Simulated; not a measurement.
**Cost against accuracy in the optics of SbP (model structure)**

How far do the settings move the optical read-outs of SbP (model structure)? The structure is a model built here, which may or may not match a known phase.

Main program and level: unnamed code; DFT, PBE, plane-wave PAW, default files, scalar-relativistic, independent-particle optical response without local fields.

## Step 1: The structure

The cell holds 2 atoms: 1 Sb and 1 P. Cell: a = 3.895 Å, b = 3.895 Å, c = 26.468 Å, α = 90.0°, β = 90.0°, γ = 60.0°. All As replaced by P in a single layer of SbAs. Vacuum lies along c. The height across the vacuum is the one that the program set for its solve, not the one typed.

## Step 2: Relaxation

Spectra hang on bond lengths, so the cell is first brought to its minimum.

This step: DFT, PBE, plane-wave PAW, default files, scalar-relativistic, relaxation.

input.yaml

```yaml
crystal:
  lattice:
    - [3.89524752, 0.0, 0.0]
    - [1.94762376, 3.37338332, 0.0]
    - [0.0, 0.0, 17.39222307]
  atoms:
    - { symbol: Sb, position: [0.66666667, 0.66666667, 0.53834886] }
    - { symbol: P, position: [0.0, 0.0, 0.46165114] }
  periodic: [true, true, false]
kpoints:
  mp_grid: { grid: [8, 8, 1] }
scf:
  occupations: { method: fermi_dirac, width: 0.05 }
hamiltonian:
  xc: pbe
  pseudopotentials: { kind: paw }
output:
  forces: true
  stress: true
relax:
  f_tol: 0.02
  max_steps: 50
  cell: {}
```

Command:

```console
$ dft run input.yaml --threads 4 --pin off --max-ram 8192MiB --backend cpu --events-out ev --progress --plain --runs-dir out
```

Numbers of over 12 decimals in the logs are rounded to 6 here.

The log of the run:

```text
[...]
P = ½ c Tr σ = -0.0315 N/m
--- Relaxed structure (5 steps of the walk, 4 accepted, 1 SCFs on fresh bases) ---
  F+E_penalty+E_count = -7239.89172088 eV   max|allowed force component| = 1.498e-2 eV/Å   (the final SCF, on the basis selected at the relaxed cell)
  cell:  # Å, volume = 320.0090 Å³
    - [3.736424, 0, 0]
    - [1.868212, 3.235838, 0]
    - [0, 0, 26.467888]
  atoms:
    - { symbol: Sb, position: [0.666667, 0.666667, 0.355631] }
    - { symbol: P, position: [1.4476965067672833e-18, 0, 0.301476] }
[key lines of the parts left out:]
SCF converged after 7 iterations
Free energy (F): -7239.891721 eV
Fermi energy:    -4.726610 eV
```

Run time: 3.9 s. Hardware: 4 threads of AMD EPYC 9R45, shared host; peak memory 0.57 GiB; 14 s of CPU time.

With the open boundary the program solves in a cell lengthened to 26.5 Å along the normal; volumes below are of that cell.

Relaxation path:

```csv
step,energy less that of the first step (eV),largest force component (eV/Å),volume (Å³)
1,0.0000,0.4996,347.79
2,0.0312,1.5063,323.87
3,-0.0580,0.1059,336.02
4,-0.0778,0.1082,327.31
5,-0.0842,0.0153,320.01
6*,-0.0835,0.0150,320.01
```

Relaxation steps marked * repeat the geometry before them on a plane-wave basis chosen anew for their cell, so energy and pressure can jump there. Relaxation step 2 was tried and not accepted.

The run keeps the 6 symmetry operations that it works with, so distortions that break them were not tested.

```csv
cell as run,before,after,change
a (Å),3.895,3.736,-4.1 %
b (Å),3.895,3.736,-4.1 %
```

The atoms that moved most (Å, along periodic axes as changes of fractional coordinates times the final cell, across vacuum about the mean position):

```csv
atom,dx,dy,dz,length
Sb1,0.000,0.000,0.050,0.050
P2,0.000,0.000,-0.050,0.050
```

The relaxed structure:

```cif
data_structure
_symmetry_space_group_name_H-M 'P 1'
_symmetry_Int_Tables_number 1
_cell_length_a 3.7364
_cell_length_b 3.7364
_cell_length_c 26.4679
_cell_angle_alpha 90.000
_cell_angle_beta 90.000
_cell_angle_gamma 60.000
_cell_volume 320.01
loop_
_atom_site_label
_atom_site_type_symbol
_atom_site_fract_x
_atom_site_fract_y
_atom_site_fract_z
_atom_site_occupancy
Sb1 Sb 0.66667 0.66667 0.35563 1
P2 P 0.00000 0.00000 0.30148 1
```

The relaxation ends with a largest force component of 0.015 eV/Å.

## Step 3: Spectrum

With the density converged, the vertical transitions are summed over the zone.

This step: DFT, PBE, plane-wave PAW, default files, scalar-relativistic, independent-particle optical response without local fields.

input.yaml

```yaml
crystal:
  lattice:
    - [3.736423829, 0.0, 0.0]
    - [1.8682119145, 3.2358379552, 0.0]
    - [0.0, 0.0, 26.4678877104]
  atoms:
    - { symbol: Sb, position: [0.6666666667, 0.6666666667, 0.3556309738] }
    - { symbol: P, position: [0.0, 0.0, 0.3014756023] }
  periodic: [true, true, false]
kpoints:
  mp_grid: { grid: [8, 8, 1] }
scf:
  occupations: { method: fixed }
hamiltonian:
  xc: pbe
  pseudopotentials: { kind: paw }
output:
  optics:
    e_range: [0, 10]
    de: 0.05
    sigma: 0.1
    nscf_kmesh: { grid: [15, 15, 1] }
    bands: { spectra_wanted_up_to: 10 }
```

The log of the run:

```text
[...]
Crystal: 2 atoms, lattice volume = 320.009 Å³
Basis set: ecut = 420 eV, 6281 PW (Γ)
Bands: 14, of which v1, the nominal top of the filled ones, is band 10 counted from 1 (9 counted from 0)
[...]
k-points: 10 of 64 (time reversal used)
[...]
SCF 1 converged in 11 iterations: F = -7239.891708 eV  dr2 = 4.38e-12
[...]
SCF converged after 11 iterations
Free energy (F): -7239.891708 eV
[...]
Fermi energy:    -5.596655 eV
[...]
(head of the table of spectra)
# eps_inf(xx yy zz) = 3.329187 3.329187 2.006824
# eps_inf_bands = all
# eps_inf_summed_bands(xx yy zz) = 3.312093 3.312093 1.989292
# eps_inf_completed(xx yy zz) = 3.329187 3.329187 2.006824
# k_sum = mesh_cells
# eps2_relative_error = 0.0006
# eps_inf_relative_error = 0.0039
# f_sum_n_eff(xx yy zz) = 10.355029 10.355029 10.281043 of n_electrons = 20.000000
# f_sum_n_eff_momentum_only(xx yy zz) = 9.461340 9.461340 9.419811
# n_bands = 36
# n_bands_set_by = photon_energy
# valid_up_to_ev = 14.102485
# evaluated_top_ev = 45.700000
# all_electron_strengths = true
# band_completion = completed
# lanczos_steps = 8
# wanted_up_to_ev = 10.000000
# change_inside_cells = 0.0003 (estimated)
```

Wall time 8.5 s (4 threads); peak memory 1.1 GiB; 33 s of CPU time.

This step gave:

```
static polarisability along x                         : 4.906 Å
onset (0.5 % absorbance, or the direct gap if higher) : 2.056 eV
strongest absorbance peak                             : 3.250 eV
peak absorbance                                       : 24.42 %
least direct gap on the mesh                          : 2.056 eV
bands summed                                          : 36
spectra valid up to                                   : 14.10 eV
program's estimate of the k-sum error in Im epsilon   : 0.06 %
electrons in the f-sum                                : 10.36
```

The absorbance of the free sheet, E ∥ x or y has structure finer than the step of the table below, so its rows give means over 0.25 eV, whole bins alone (the curve runs from 0 to 10 eV). Peaks (eV: height): 3.250: 24.4, 4.300: 16.8, 5.250: 13.6.

The absorbance of the free sheet, E ∥ x or y by photon energy; means over each step:

```csv
photon energy (eV),"absorbance of the free sheet, E ∥ x or y (%)"
1.50,0
1.75,0.00654
2.00,1.42
2.25,4.63
2.50,6.63
2.75,8.28
3.00,20.0
3.25,23.9
3.50,18.8
3.75,17.3
4.00,14.0
4.25,15.1
4.50,13.0
4.75,10.8
5.00,11.9
5.25,13.0
5.50,9.57
5.75,6.55
6.00,5.21
6.25,4.09
6.50,3.95
6.75,4.07
7.00,4.44
7.25,5.86
7.50,4.24
7.75,4.29
8.00,3.26
8.25,3.36
8.50,2.86
8.75,2.73
9.00,2.90
9.25,4.20
9.50,3.88
9.75,3.18
```

## Step 4: Line width, 0.3 eV

Only the lines' width or shape changes, not the transitions.

input.yaml, as its differences from that of step 3:

```diff
@@ -20,3 +20,3 @@
     de: 0.05
-    sigma: 0.1
+    sigma: 0.3
     nscf_kmesh: { grid: [15, 15, 1] }
```

The log of the run:

```text
[...]
Crystal: 2 atoms, lattice volume = 320.009 Å³
Basis set: ecut = 420 eV, 6281 PW (Γ)
Bands: 14, of which v1, the nominal top of the filled ones, is band 10 counted from 1 (9 counted from 0)
[...]
k-points: 10 of 64 (time reversal used)
[...]
SCF 1 converged in 11 iterations: F = -7239.891708 eV  dr2 = 4.38e-12
[...]
SCF converged after 11 iterations
Free energy (F): -7239.891708 eV
[...]
Fermi energy:    -5.596655 eV
[...]
(head of the table of spectra)
# eps_inf(xx yy zz) = 3.337658 3.337658 2.008199
# eps_inf_bands = all
# eps_inf_summed_bands(xx yy zz) = 3.321253 3.321253 1.991412
# eps_inf_completed(xx yy zz) = 3.337658 3.337658 2.008199
# k_sum = mesh_cells
# eps2_relative_error = 0.0009
# eps_inf_relative_error = 0.0038
# f_sum_n_eff(xx yy zz) = 10.474398 10.474398 10.404095 of n_electrons = 20.000000
# f_sum_n_eff_momentum_only(xx yy zz) = 9.526436 9.526436 9.485927
# n_bands = 39
# n_bands_set_by = photon_energy
# valid_up_to_ev = 14.516084
# evaluated_top_ev = 48.600000
# all_electron_strengths = true
# band_completion = completed
# lanczos_steps = 8
# wanted_up_to_ev = 10.000000
# change_inside_cells = 0.0003 (estimated)
```

It took 8.7 s on 4 threads; peak memory 1.1 GiB.

Numbers from this step:

| Property | Result |
| --- | --- |
| static polarisability along x | 4.924 Å |
| strongest absorbance peak | 3.258 eV |
| peak absorbance | 21.97 % |
| bands summed | 39 |
| spectra valid up to | 14.52 eV |
| program's estimate of the k-sum error in Im epsilon | 0.09 % |
| electrons in the f-sum | 10.47 |

The absorbance of the free sheet has structure finer than the step of the table below, so its rows give means over 0.5 eV, whole bins alone (the curve runs from 0 to 10 eV). Peaks (eV: height): base run 3.25: 24.4, 4.30: 16.8, 5.25: 13.6; line width, 0.3 eV 3.25: 22.0.

The runs together. Absorbance of the free sheet against photon energy; means over each step:

```csv
photon energy (eV),base run (%),"line width, 0.3 eV (%)"
1.0,0,2.5e-5
1.5,0,0.0560
2.0,1.71,1.94
2.5,6.45,6.93
3.0,18.4,17.6
3.5,19.8,19.9
4.0,14.7,15.4
4.5,13.4,13.2
5.0,11.8,11.8
5.5,9.80,9.74
6.0,5.08,5.46
6.5,4.00,4.11
7.0,4.78,4.68
7.5,4.68,4.64
8.0,3.41,3.56
8.5,2.91,2.98
9.0,3.15,3.22
9.5,3.89,3.72
```

The static polarisability goes from 4.91 to 4.92 Å, the least direct gap stays at 2.06 eV, the onset stays at 2.06 eV and the strongest peak goes from 3.25 to 3.26 eV, at about the same cost.

## Step 5: Scissors of 0.5 eV

A scissors shift moves all empty bands up rigidly, as a cheap stand-in for the quasiparticle correction.

input.yaml, as its differences from that of step 4:

```diff
@@ -20,3 +20,4 @@
     de: 0.05
-    sigma: 0.3
+    sigma: 0.1
+    scissors: 0.5
     nscf_kmesh: { grid: [15, 15, 1] }
```

The log of the run:

```text
[...]
Crystal: 2 atoms, lattice volume = 320.009 Å³
Basis set: ecut = 420 eV, 6281 PW (Γ)
Bands: 14, of which v1, the nominal top of the filled ones, is band 10 counted from 1 (9 counted from 0)
[...]
k-points: 10 of 64 (time reversal used)
[...]
SCF 1 converged in 11 iterations: F = -7239.891708 eV  dr2 = 4.38e-12
[...]
SCF converged after 11 iterations
Free energy (F): -7239.891708 eV
[...]
Fermi energy:    -5.596655 eV
[...]
(head of the table of spectra)
# eps_inf(xx yy zz) = 3.040323 3.040323 1.926908
# eps_inf_bands = all
# eps_inf_summed_bands(xx yy zz) = 3.022499 3.022499 1.908596
# eps_inf_completed(xx yy zz) = 3.040323 3.040323 1.926908
# k_sum = mesh_cells
# eps2_relative_error = 0.0006
# eps_inf_relative_error = 0.0039
# f_sum_n_eff(xx yy zz) = 10.219122 10.219122 10.136822 of n_electrons = 20.000000
# f_sum_n_eff_momentum_only(xx yy zz) = 9.375329 9.375329 9.337006
# n_bands = 33
# n_bands_set_by = photon_energy
# valid_up_to_ev = 14.021872
# evaluated_top_ev = 44.900000
# all_electron_strengths = true
# band_completion = completed
# lanczos_steps = 8
# wanted_up_to_ev = 10.000000
# change_inside_cells = 0.0003 (estimated)
```

The job ended after 8.1 s (4 threads; peak memory 1.1 GiB).

This step gave:

```
static polarisability along x                         : 4.297 Å
onset (0.5 % absorbance, or the direct gap if higher) : 2.556 eV
strongest absorbance peak                             : 3.616 eV
peak absorbance                                       : 27.11 %
least direct gap on the mesh                          : 2.556 eV
bands summed                                          : 33
spectra valid up to                                   : 14.02 eV
program's estimate of the k-sum error in Im epsilon   : 0.06 %
electrons in the f-sum                                : 10.22
```

The absorbance of the free sheet has structure finer than the step of the table below, so its rows give means over 0.25 eV, whole bins alone (the curve runs from 0 to 10 eV). Peaks (eV: height): base run 3.250: 24.4, 4.300: 16.8, 5.250: 13.6; scissors of 0.5 eV 3.600: 27.1, 4.800: 18.3, 5.750: 14.7.

The runs together. Table of absorbance of the free sheet by photon energy; means over each step:

```csv
photon energy (eV),base run (%),scissors of 0.5 eV (%)
1.50,0,0
1.75,0.00654,0
2.00,1.42,0
2.25,4.63,0.00826
2.50,6.63,1.75
2.75,8.28,5.58
3.00,20.0,7.84
3.25,23.9,9.60
3.50,18.8,22.3
3.75,17.3,26.5
4.00,14.0,20.8
4.25,15.1,19.2
4.50,13.0,15.5
4.75,10.8,16.6
5.00,11.9,14.2
5.25,13.0,11.7
5.50,9.57,12.9
5.75,6.55,14.1
6.00,5.21,10.3
6.25,4.09,7.07
6.50,3.95,5.61
6.75,4.07,4.40
7.00,4.44,4.24
7.25,5.86,4.36
7.50,4.24,4.74
7.75,4.29,6.23
8.00,3.26,4.51
8.25,3.36,4.55
8.50,2.86,3.45
8.75,2.73,3.55
9.00,2.90,3.02
9.25,4.20,2.88
9.50,3.88,3.06
9.75,3.18,4.41
```

The static polarisability goes from 4.91 to 4.30 Å, the least direct gap goes from 2.06 to 2.56 eV, the onset goes from 2.06 to 2.56 eV and the strongest peak goes from 3.25 to 3.62 eV, at about the same cost.

## Step 6: A changed input

In this try the input is made faulty on purpose, to show what that does.

input.yaml, as its differences from that of step 5:

```diff
@@ -13,2 +13,3 @@
   occupations: { method: fixed }
+  max_iter: 60
 hamiltonian:
@@ -21,4 +22,4 @@
     sigma: 0.1
-    scissors: 0.5
-    nscf_kmesh: { grid: [15, 15, 1] }
+    nscf_kmesh: { grid: [1, 1, 1] }
     bands: { spectra_wanted_up_to: 10 }
+    kdotp_interpolation: "off"
```

The log of the run:

```text
[...]
Crystal: 2 atoms, lattice volume = 320.009 Å³
Basis set: ecut = 420 eV, 6281 PW (Γ)
Bands: 14, of which v1, the nominal top of the filled ones, is band 10 counted from 1 (9 counted from 0)
Symmetry: 6 space group operations
[...]
k-points: 10 of 64 (time reversal used)
[...]
SCF iter   1: F=—  HF=-7239.892734 eV  |F-HF|=—  |Δ(HF+E_count)|=         —  Δρ=1.36e-3  dr2=3.07e-2  ethr=1.77e-3  ⟨swp⟩=8.1  Hψ=933  notcnv=0  defer=18
[...]
SCF iter  11: F=-7239.891708 eV  HF=-7239.891708 eV  |F-HF|=2.09e-11  |Δ(HF+E_count)|=  6.91e-11  Δρ=1.58e-8  dr2=4.38e-12  ethr=1.00e-12  ⟨swp⟩=15.6  Hψ=996  notcnv=0
SCF 1 converged in 11 iterations: F = -7239.891708 eV  dr2 = 4.38e-12
[...]
NSCF: frozen V_eff on 1 k-points
SCF converged after 11 iterations
Free energy (F): -7239.891708 eV
[...]
Internal energy: -7239.891708 eV  (E = F + TS)
E sigma→0 (E₀):  -7239.891708 eV
Fermi energy:    -5.596655 eV
[...]
--- Band table (eV; the first three rows and the last of 10) ---
  k-point 0: bands = [... 6 lower, -11.7086, -5.9067, -5.5967, -5.5967, -3.2785, -1.9189, -1.9189, -0.8579]
  k-point 1: bands = [... 6 lower, -11.6622, -6.9155, -5.9522, -5.8207, -2.8551, -1.8180 (-1.8180°), -1.5613, -0.5893]
  k-point 2: bands = [... 6 lower, -11.7883, -8.4529, -6.5954, -5.7597, -3.6583, -1.3569 (-1.3568°), -1.1220, -0.0249]
  k-point 9: bands = [... 6 lower, -13.7308, -9.3889, -7.5628, -6.8625, -3.4435, -1.5782, -0.8584, 1.5497]
  ° read free of the cell's end (the report's vacuum.weakly_bound_levels)
```

It took 1.5 s on 4 threads; peak memory 0.54 GiB; 4.9 s of CPU time.

In the SCF lines HF is the Harris–Foulkes energy and dr2 the Hartree energy of the density residual, in eV; the loop may stop once dr2 is under the threshold and the program's other checks hold. Hψ counts applications of the Hamiltonian.

The run finished. A setting was moved off its sound value on purpose, so it serves as a test and not as the result.

The fault put into the input: one k-point with the interpolation off (output.optics.kdotp_interpolation = "off" and output.optics.nscf_kmesh.grid = [1, 1, 1]).

The cure is to go back to the base run's input.

The static polarisability goes from 4.91 to 32.7 Å and the least direct gap goes from 2.06 to 2.32 eV, in 18 % of the base run's time.

The absorbance of the free sheet has structure finer than the step of the table below, so its rows give means over 0.25 eV, whole bins alone (the curve runs from 0 to 10 eV). Peaks (eV: height): sound run 3.250: 24.4, 4.300: 16.8, 5.250: 13.6; this run 2.300: 31.7, 3.650: 43.6, 4.750: 18.0, 9.250: 47.9, 9.550: 25.2.

The runs together. Absorbance of the free sheet against photon energy; means over each step:

```csv
photon energy (eV),sound run (%),this run (%)
1.50,0,0
1.75,0.00654,0
2.00,1.42,0.938
2.25,4.63,23.9
2.50,6.63,11.8
2.75,8.28,0.0112
3.00,20.0,0
3.25,23.9,0.00970
3.50,18.8,16.4
3.75,17.3,30.7
4.00,14.0,6.25
4.25,15.1,0.290
4.50,13.0,1.08
4.75,10.8,12.0
5.00,11.9,0.617
5.25,13.0,0.0139
5.50,9.57,1.74
5.75,6.55,1.04
6.00,5.21,1.30
6.25,4.09,0.00800
6.50,3.95,0.0800
6.75,4.07,0.337
7.00,4.44,0.0113
7.25,5.86,1.62
7.50,4.24,0.740
7.75,4.29,2.0e-4
8.00,3.26,0.0299
8.25,3.36,0.158
8.50,2.86,0.00258
8.75,2.73,0.0761
9.00,2.90,5.96
9.25,4.20,37.1
9.50,3.88,18.5
9.75,3.18,4.33
```

[end of part 1 of 2]

[Logs are printed without paths, hosts, clocks, repeated set-up lines and the standing remarks that a program may print on its own settings, such as how far it seeks lower states.]

[Hosts, paths, dates, database ids (printed as entryN), source tags and the programs' standing remarks are cut or masked in the printed files.]
